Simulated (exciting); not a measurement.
Consider Ag3SI, space group Pm-3m.

```xyz
5
Lattice="4.8900 0.0000 0.0000 0.0000 4.8900 0.0000 0.0000 0.0000 4.8900" Properties=species:S:1:pos:R:3 pbc="T T T"
I     0.0000    0.0000    0.0000
Ag    2.4450    0.0000    2.4450
Ag    0.0000    2.4450    2.4450
Ag    2.4450    2.4450    0.0000
S     2.4450    2.4450    2.4450
```

Absorber: atom 5, with 6 Ag at 2.44 Å (octahedral, site symmetry m-3m). Method: exciting, all-electron LAPW+lo, LDA, exchange and screened direct term (singlet BSE), 3×3×3 shifted k points, 40 conduction bands, |G+q| up to 3 bohr⁻¹, full RPA screening with nempty = 72, Lorentzian half width 0.45 eV.

Question: What does the S K spectrum look like, and is there a bound core exciton?

Bound core exciton? Undecided on this mesh: the first bright state (over 5 % of the brightest) lies at 0.24 eV from the Kohn–Sham onset and at -0.10 eV from the lowest bare transition of its own mesh; weaker or dark states reach down to -0.05 eV. Maxima (height): 1.9 eV (1.00), 3.3 eV (0.72), 7.1 eV (0.29), 8.9 eV (0.32), 11.9 eV (0.33) and 17.6 eV (0.20).

Energy from the Kohn–Sham onset, core level to the lowest empty state found on the meshes used; Im ε in relative units:

```csv
E (eV),Im ε
-3.0,0.02
-2.5,0.03
-2.0,0.03
-1.5,0.05
-1.0,0.06
-0.5,0.10
0.0,0.18
0.5,0.37
1.0,0.63
1.5,0.87
2.0,1.00
2.5,0.77
3.0,0.70
3.5,0.71
4.0,0.67
4.5,0.55
5.0,0.33
5.5,0.28
6.0,0.27
6.5,0.26
7.0,0.28
7.5,0.25
8.0,0.22
8.5,0.28
9.0,0.32
9.5,0.30
10.0,0.29
10.5,0.27
11.0,0.27
11.5,0.31
12.0,0.32
12.5,0.30
13.0,0.28
13.5,0.22
14.0,0.21
14.5,0.17
15.0,0.16
15.5,0.13
16.0,0.13
16.5,0.15
17.0,0.17
17.5,0.19
18.0,0.18
18.5,0.17
19.0,0.19
```

With 27 k points the binding energies are rough, and fine structure above the first lines is partly noise of the mesh. The kernel cutoff is low for a compact core orbital, so the effect of exchange is a lower bound. The zero comes from the unshifted 3×3×3 ground-state mesh; it is exact only where the band minimum lies on that mesh. The structure is a published determination, not relaxed.

Measured cost of this study's runs, whether or not they are used above (exciting, LDA, LAPW, Ag3SI, 5 atoms, k-mesh 3×3×3), all on 4 MPI ranks of Arm Neoverse V2, shared host:

| run | empty bands | runs | wall time |
| --- | --- | --- | --- |
| SCF | – | 2 | 33 s each |
| core-level BSE | 40 | 1 | 10 min |

Each time is that of one step. Some steps read the files of earlier runs, which need not all be listed here.

[Banner, clock and machine lines of the logs are left out without a mark of their own.]

[Logs are printed without paths, hosts, clocks, repeated set-up lines and the standing remarks that a program may print on its own settings, such as how far it seeks lower states.]

[Hosts, paths, dates, database ids (printed as entryN), source tags and the programs' standing remarks are cut or masked in the printed files.]
